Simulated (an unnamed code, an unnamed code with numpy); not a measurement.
# CdBr2: Seebeck coefficient, 300 K against p-type doping, fitted and tested on a withheld row

The database entry behind the starting cell has ideal inner coordinates that were not refined, so it need not match the best structure at ambient conditions.

System: CdBr2, 1 Cd and 2 Br in the cell, space group R-3m. Cell as run: a = 6.520, b = 6.520, c = 6.520 Å, angles 34.9, 34.9, 34.9°, 3 atoms. From the study “CdBr2: band edges, effective masses and transport”.

Method: DFT LDA, scalar-relativistic, plane waves, PAW; PAW set soft_1 (unnamed code). Settings shared by all rows: cutoff 420 eV. Semilocal functionals usually give gaps that are too small, and light masses that are too light along with them. Spin–orbit coupling is left out, which can shift and split bands of the heavier elements. If the crystal is layered, the relaxed spacing and all that follows from it lack the dispersion forces that bind the layers.

Boltzmann transport in rigid bands with a constant relaxation time, without phonon drag. Mean of the diagonal.

The table, with one value held back:

```tsv
p-type doping (cm⁻³)	Seebeck coefficient, 300 K (μV/K)
1.000e17	961.3
1.000e18	762.9
3.000e18	668.2
1.000e19	564.6
3.000e19	470.2
1.000e20	367.5
3.000e20	?
1.000e21	180.9
```

Choose a law, fit it, and give the withheld Seebeck coefficient, 300 K (p-type doping = 3.000e20 cm⁻³).

**Law.** For a non-degenerate semiconductor the Seebeck coefficient moves by (k/e) ln 10 = 198 μV/K for each decade of carriers, a straight line in log10 n. Only rows with |S| over 200 μV/K (a picked bound, near the onset of degeneracy) and past any maximum of |S| are used. In symbols, S = c0 + c1 log10 n, with Seebeck coefficient, 300 K in μV/K.

**Fit.** Least squares on 6 rows: the means are 18.659 for log10 n and 632.45 for the value; the sums about the means are Sxx = 5.80337 and Sxy = -1149.19. So c1 = Sxy/Sxx = -198.021 and c0 = 632.45 − c1 × 18.659 = 4327.33.

```tsv
p-type doping (cm⁻³)	log10 n	computed	fit	computed − fit
1.000e17	17	961.3	960.97	0.33
1.000e18	18	762.9	762.95	-0.05
3.000e18	18.477	668.2	668.50	-0.30
1.000e19	19	564.6	564.93	-0.33
3.000e19	19.477	470.2	470.47	-0.27
1.000e20	20	367.5	366.91	0.59
```

The slope is -198 μV/K a decade, 100 % of the non-degenerate 198.

**Prediction.** At p-type doping = 3.000e20 cm⁻³, log10 n = 20.477, so the law predicts 272.45 μV/K. The computed value is 275.7 μV/K, 3.25 above the prediction (1.2 % of it). The row lies beyond the fitted rows, so this is an extrapolation. The miss is 9.3 times the rms residual of the fit, 0.35.

Measured cost of this study's runs, whether or not they are used above (unnamed code, LDA, CdBr2, 3 atoms, cutoff 420 eV), all on 4 threads of Arm Neoverse V1, shared host:

| run | k-mesh | dense mesh | runs | wall time |
| --- | --- | --- | --- | --- |
| SCF | 6×6×6 | – | 1 | 1 s |
| cell relaxation | 9×9×9 | – | 2 | 11 to 14 s each |
| SCF, dense-mesh levels and bands, from a saved state | 9×9×9 | 18×18×18 | 1 | 12 s |
| SCF and states at listed k-points, from a saved state | 9×9×9 | – | 3 | 2.6 to 5.6 s each |

Each time is that of one step. Some steps read the files of earlier runs, which need not all be listed here.

[Launcher and loader lines and one remark on files are left out of these logs.]

[Logs are printed without paths, hosts, clocks, repeated set-up lines and the standing remarks that a program may print on its own settings, such as how far it seeks lower states.]

[Hosts, paths, dates, database ids (printed as entryN), source tags and the programs' standing remarks are cut or masked in the printed files.]
